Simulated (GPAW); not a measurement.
**Dielectric function and optical constants of Ba2HN**

Wanted: where Ba2HN starts to absorb, how strongly, and its refractive index.

Method: DFT, LDA, plane-wave PAW (GPAW data sets), scalar-relativistic, RPA, optical limit, in GPAW 26.7.0.

Report form: the programs' logs are mostly left out.

## (1) Starting point

It takes space group R-3m (No. 166, trigonal). The conventional cell has a = 4.026 Å, b = 4.026 Å, c = 20.493 Å, α = 90.00°, β = 90.00°, γ = 120.00°. Nearest to Ba lie 3 N at 2.77 Å and 3 H at 3.01 Å. Nearest to N lie 6 Ba at 2.77 Å. H has 6 Ba at 3.01 Å nearest. Farther neighbours and most contacts between anions are not listed.

## (2) Ground state

First the ground state: is it a metal or has it a gap?

This step: DFT, LDA, plane-wave PAW (GPAW data sets), scalar-relativistic, ground state (GPAW 26.7.0).

Input file gs.py:

```python
from ase import Atoms
from ase.dft.bandgap import bandgap
from gpaw import GPAW, PW, FermiDirac

atoms = Atoms(['Ba', 'Ba', 'N', 'H'],
              cell=[[2.01300000, 1.16220609, 6.83100000],
                    [-2.01300000, 1.16220609, 6.83100000],
                    [0.00000000, -2.32441218, 6.83100000]],
              scaled_positions=[[0.75996000, 0.75996000, 0.75996000],
                                [0.24004000, 0.24004000, 0.24004000],
                                [0.50000000, 0.50000000, 0.50000000],
                                [0.00000000, 0.00000000, 0.00000000]],
              pbc=[True, True, True])
atoms.calc = GPAW(mode=PW(500), xc='LDA', kpts={'size': (7, 7, 7), 'gamma': True},
                  occupations=FermiDirac(0.05), maxiter=150, txt='gs.txt')
print('energy (eV)', atoms.get_potential_energy())
print('Fermi level (eV)', atoms.calc.get_fermi_level())
print('valence electrons', atoms.calc.get_number_of_electrons())
print('gap (eV)', bandgap(atoms.calc, output=None)[0])
print('direct gap (eV)', bandgap(atoms.calc, direct=True, output=None)[0])
atoms.calc.write('gs.gpw')
```

Launch:

```bash
OMP_NUM_THREADS=1 python gs.py
```

Run time: 3.1 min. Hardware: 1 thread of Arm Neoverse V2, shared host; peak memory 0.31 GiB.

Read-outs, printed or worked out from the files:

| Item | Value |
| --- | --- |
| energy | -18.74 eV |
| Fermi energy | 6.845 eV |
| gap on the k-mesh | 1.074 eV |
| direct gap on the mesh | 1.250 eV |
| electrons | 26 |

There is a gap, 1.07 eV on this mesh (points off the mesh can give less), so no carriers' term is needed.

## (3) Coarser mesh, 4×4×4

The spectrum is a sum over the zone, so the mesh is the first thing to converge.

This step: DFT, LDA, plane-wave PAW (GPAW data sets), scalar-relativistic, bands at fixed density (GPAW 26.7.0).

Input file nscf.py:

```python
from ase.dft.bandgap import bandgap
from gpaw import GPAW, FermiDirac

calc = GPAW('gs.gpw').fixed_density(kpts={'size': (4, 4, 4), 'gamma': True}, nbands=65, convergence={'bands': 59},
                                    occupations=FermiDirac(0.001), txt='nscf.txt')
print('gap (eV)', bandgap(calc, output=None)[0])
print('direct gap (eV)', bandgap(calc, direct=True, output=None)[0])
print('top band over the Fermi level (eV)', min(calc.get_eigenvalues(kpt=k)[58] for k in range(len(calc.get_ibz_k_points()))) - calc.get_fermi_level())
calc.write('full.gpw', mode='all')
```

Launch:

```bash
OMP_NUM_THREADS=1 python nscf.py
```

Elapsed: 3.1 min, on 1 thread; peak memory 0.3 GiB.

Numbers from this step:

```
gap on the k-mesh      : 0.9219 eV
direct gap on the mesh : 1.276 eV
```

## (4) Dielectric function on the coarser mesh, 4×4×4

Transitions between filled and empty bands, summed over the zone, give the optical response, so mesh, band count and broadening shape it.

This step: DFT, LDA, plane-wave PAW (GPAW data sets), scalar-relativistic, RPA, optical limit (GPAW 26.7.0).

Input file df.py:

```python
from gpaw.response.df import DielectricFunction

df = DielectricFunction('full.gpw', frequencies={'type': 'nonlinear', 'domega0': 0.03, 'omega2': 8},
                        ecut=30,
                        eta=0.1,
                        nbands=59,
                        txt='df.txt')
for direction in ['x']:
    df.get_dielectric_function(xc='RPA', direction=direction, filename=f'df_{direction}.csv')
```

Launch:

```bash
OMP_NUM_THREADS=1 python df.py
```

Elapsed: 35 s, on 1 thread; peak memory 0.37 GiB.

Read-outs, printed or worked out from the files:

- electronic dielectric constant ε∞ along x: 7.636

Some rows of df_x.csv (energy; Re and Im without local fields; Re and Im with them):

```text
0.000000, 8.364501, -0.000000, 7.635688, -0.000000
0.651243, 8.804060, 0.156352, 8.025252, 0.138084
1.347938, 9.772511, 1.952457, 8.956214, 1.694854
2.095014, 12.150230, 5.829401, 10.773278, 4.953081
2.898142, 5.878178, 11.315393, 6.202236, 10.514380
3.763875, 5.463183, 4.089730, 4.927400, 3.709909
4.699832, 3.080566, 7.620100, 3.142246, 6.698896
5.714917, 0.755591, 4.781602, 0.761004, 4.521482
6.819608, 0.637508, 2.719261, 0.448214, 2.532388
8.026317, 0.240243, 2.814604, 0.171577, 2.805719
9.349861, 0.170009, 1.599366, -0.059750, 1.608996
10.808071, 0.756541, 0.661398, 0.254084, 0.705210
12.422601, 1.686674, 0.825592, 1.036163, 0.639886
14.220012, 1.062945, 1.739581, 0.900154, 1.021399
16.233242, 0.427061, 1.820974, 0.844552, 1.314100
18.503643, 0.092842, 1.891982, 0.648789, 1.160262
21.083856, -0.320195, 0.970098, 0.785126, 0.927070
24.041937, 0.116730, 0.387900, 0.292468, 0.680971
27.467452, 0.329433, 0.240158, 0.521338, 0.387820
```

The Im ε, E ∥ x has structure finer than the step of the table below, so its rows give means over 0.5 eV, whole bins alone (the curve runs from 0 to 27.5 eV). Peaks (eV: height): 2.32: 9.73, 2.94: 11.0, 3.94: 6.63, 4.75: 7.13, 5.37: 6.74.

Sum at mesh points, not converged in k; values under the direct gap are tails of Lorentzian lines. Im ε, E ∥ x against photon energy; means over each step:

```
photon energy (eV)  Im ε, E ∥ x
               0.5       0.0995
               1.0        0.522
               1.5         2.16
               2.0         5.36
               2.5         6.51
               3.0         7.93
               3.5         4.41
               4.0         5.11
               4.5         5.09
               5.0         4.86
               5.5         5.46
               6.0         4.43
               6.5         2.72
               7.0         2.59
               7.5         2.74
               8.0         2.83
               8.5         2.05
               9.0         1.84
               9.5         1.42
              10.0         1.24
              10.5         1.09
              11.0        0.660
              11.5        0.720
              12.0        0.757
              12.5        0.718
              13.0        0.806
              13.5         1.28
              14.0         1.36
              14.5        0.946
              15.0         1.21
              15.5         1.29
              16.0         1.23
              16.5         1.13
              17.0         1.34
              17.5         1.35
              18.0         1.07
              18.5         1.10
              19.0        0.927
              19.5         1.06
              20.0         1.01
              20.5         1.01
              21.0        0.973
              21.5         1.01
              22.0         1.41
              22.5         1.39
              23.0         1.07
              23.5        0.794
              24.0        0.638
              24.5        0.523
              25.0        0.542
              25.5        0.523
              26.0        0.440
              26.5        0.418
              27.0        0.347
```

The reflectivity at normal incidence, E ∥ x has structure finer than the step of the table below, so its rows give means over 1 eV, whole bins alone (the curve runs from 0 to 27.5 eV). Peaks (eV: height): 2.3: 35.8, 3.0: 39.2, 4.0: 29.2, 4.8: 33.0, 5.4: 32.6, 6.2: 33.3, 8.3: 28.0.

Sum at mesh points, not converged in k. Reflectivity at normal incidence, E ∥ x against photon energy; means over each step:

```
photon energy (eV)  reflectivity at normal incidence, E ∥ x (%)
                 1                                         24.6
                 2                                         30.7
                 3                                         29.5
                 4                                         22.1
                 5                                         26.9
                 6                                         29.4
                 7                                         18.4
                 8                                         22.0
                 9                                         19.8
                10                                         13.9
                11                                         8.26
                12                                         3.17
                13                                         3.48
                14                                         7.34
                15                                         5.65
                16                                         6.56
                17                                         7.37
                18                                         7.84
                19                                         6.27
                20                                         6.34
                21                                         6.10
                22                                         9.57
                23                                         16.0
                24                                         13.9
                25                                         8.37
                26                                         7.61
```

The loss function −Im 1/ε at q → 0, E ∥ x has structure finer than the step of the table below, so its rows give means over 1 eV, whole bins alone (the curve runs from 0 to 27.5 eV). Peaks (eV: height): 10.3: 0.989, 10.7: 1.26, 14.1: 0.641, 18.7: 0.784, 23.7: 1.77, 24.5: 1.85, 25.9: 1.50.

Sum at mesh points, not converged in k; values under the direct gap are tails of Lorentzian lines. The loss function −Im 1/ε at q → 0, E ∥ x by energy loss; means over each step:

energy loss (eV), loss function −Im 1/ε at q → 0, E ∥ x and a bar:
```
        1       0.01 
        2       0.05 #
        3       0.11 ##
        4       0.15 ###
        5       0.16 ###
        6       0.25 #####
        7       0.37 #######
        8       0.38 #######
        9       0.55 ###########
       10       0.80 ################
       11       0.90 ##################
       12       0.54 ###########
       13       0.34 #######
       14       0.50 ##########
       15       0.43 #########
       16       0.52 ##########
       17       0.50 ##########
       18       0.66 #############
       19       0.67 #############
       20       0.66 #############
       21       0.66 #############
       22       0.56 ###########
       23       0.94 ###################
       24       1.50 ##############################
       25       1.40 ############################
       26       1.41 ############################
```

The Im ε, E ∥ x has structure finer than the step of the table below, so its rows give means over 0.5 eV, whole bins alone (the curve runs from 0 to 27.5 eV). Peaks (eV: height): without local fields 2.28: 11.4, 2.94: 11.5, 3.94: 7.02, 4.75: 7.96, 5.32: 7.12, 13.69: 3.23, 15.15: 3.05; with local fields 2.32: 9.73, 2.94: 11.0, 3.94: 6.63, 4.75: 7.13, 5.37: 6.74.

Sum at mesh points, not converged in k; values under the direct gap are tails of Lorentzian lines. Table of Im ε, E ∥ x by photon energy; means over each step:

```
photon energy (eV)  without local fields  with local fields
               0.5                 0.112             0.0995
               1.0                 0.610              0.522
               1.5                  2.45               2.16
               2.0                  6.19               5.36
               2.5                  7.17               6.51
               3.0                  8.43               7.93
               3.5                  4.69               4.41
               4.0                  5.64               5.11
               4.5                  5.80               5.09
               5.0                  5.26               4.86
               5.5                  5.77               5.46
               6.0                  4.57               4.43
               6.5                  2.81               2.72
               7.0                  2.83               2.59
               7.5                  2.93               2.74
               8.0                  2.84               2.83
               8.5                  2.04               2.05
               9.0                  1.87               1.84
               9.5                  1.44               1.42
              10.0                  1.24               1.24
              10.5                  1.02               1.09
              11.0                 0.653              0.660
              11.5                 0.930              0.720
              12.0                  1.04              0.757
              12.5                 0.927              0.718
              13.0                  1.57              0.806
              13.5                  2.78               1.28
              14.0                  2.12               1.36
              14.5                  1.62              0.946
              15.0                  2.48               1.21
              15.5                  2.31               1.29
              16.0                  1.97               1.23
              16.5                  1.92               1.13
              17.0                  2.32               1.34
              17.5                  1.85               1.35
              18.0                  1.70               1.07
              18.5                  1.81               1.10
              19.0                  2.00              0.927
              19.5                  1.77               1.06
              20.0                  1.43               1.01
              20.5                  1.06               1.01
              21.0                 0.905              0.973
              21.5                 0.890               1.01
              22.0                 0.562               1.41
              22.5                 0.375               1.39
              23.0                 0.406               1.07
              23.5                 0.286              0.794
              24.0                 0.336              0.638
              24.5                 0.267              0.523
              25.0                 0.321              0.542
              25.5                 0.297              0.523
              26.0                 0.259              0.440
              26.5                 0.254              0.418
              27.0                 0.219              0.347
```

From ε follow the optical constants at some laser and lamp lines:

```
wavelength (nm)     n      k  R (%)     1/α
           1550  2.88  0.035   23.4  3.5 µm
            633  3.06  0.710   28.0   71 nm
            532  2.97  1.616   35.4   26 nm
            405  2.04  1.904   36.6   17 nm
            365  2.11  1.404   27.5   21 nm
            308  1.97  1.446   27.8   17 nm
            248  1.70  1.136   20.8   17 nm
```

Below the direct gap, k and the depth come from the tails of the Lorentzian lines, not from transitions.

Rows near the edge hang on the gap, which this functional as a rule makes too small, and phonon-assisted absorption is left out.

## (5) Outcome

```yaml
electronic_dielectric_constant_eps_infinity_along_x: 7.64
```

At this level (LDA, RPA) Ba2HN has ε∞ = 7.64 and n = 2.88 at 1550 nm. On the mesh the gap is 0.92 eV and the least direct gap 1.28 eV, so on this mesh the band edges lie at different points. Local fields change the static value along x from 8.36 to 7.64 (-9 %). Excitons and phonon-assisted transitions are missing; LDA gaps are as a rule too small, which pulls the onset down and ε∞ up. Spin-orbit coupling is left out although heavy atoms are present. The curves end at 27 eV, about where the summed bands run out. The sum runs over mesh points 0.46 Å⁻¹ apart with no interpolation, so peaks are partly noise of the mesh; over so small a direct gap single mesh points weigh heavily, so ε∞, n and their changes from run to run can be far off. Besides steps told in other documents, this task had 1 step that ran out of time; those not told in a step above aren't shown.

[Machine, clock and banner lines and Python warnings are left out of the logs.]

[Logs are printed without paths, hosts, clocks, repeated set-up lines and the standing remarks that a program may print on its own settings, such as how far it seeks lower states.]

[Hosts, paths, dates, database ids (printed as entryN), source tags and the programs' standing remarks are cut or masked in the printed files.]
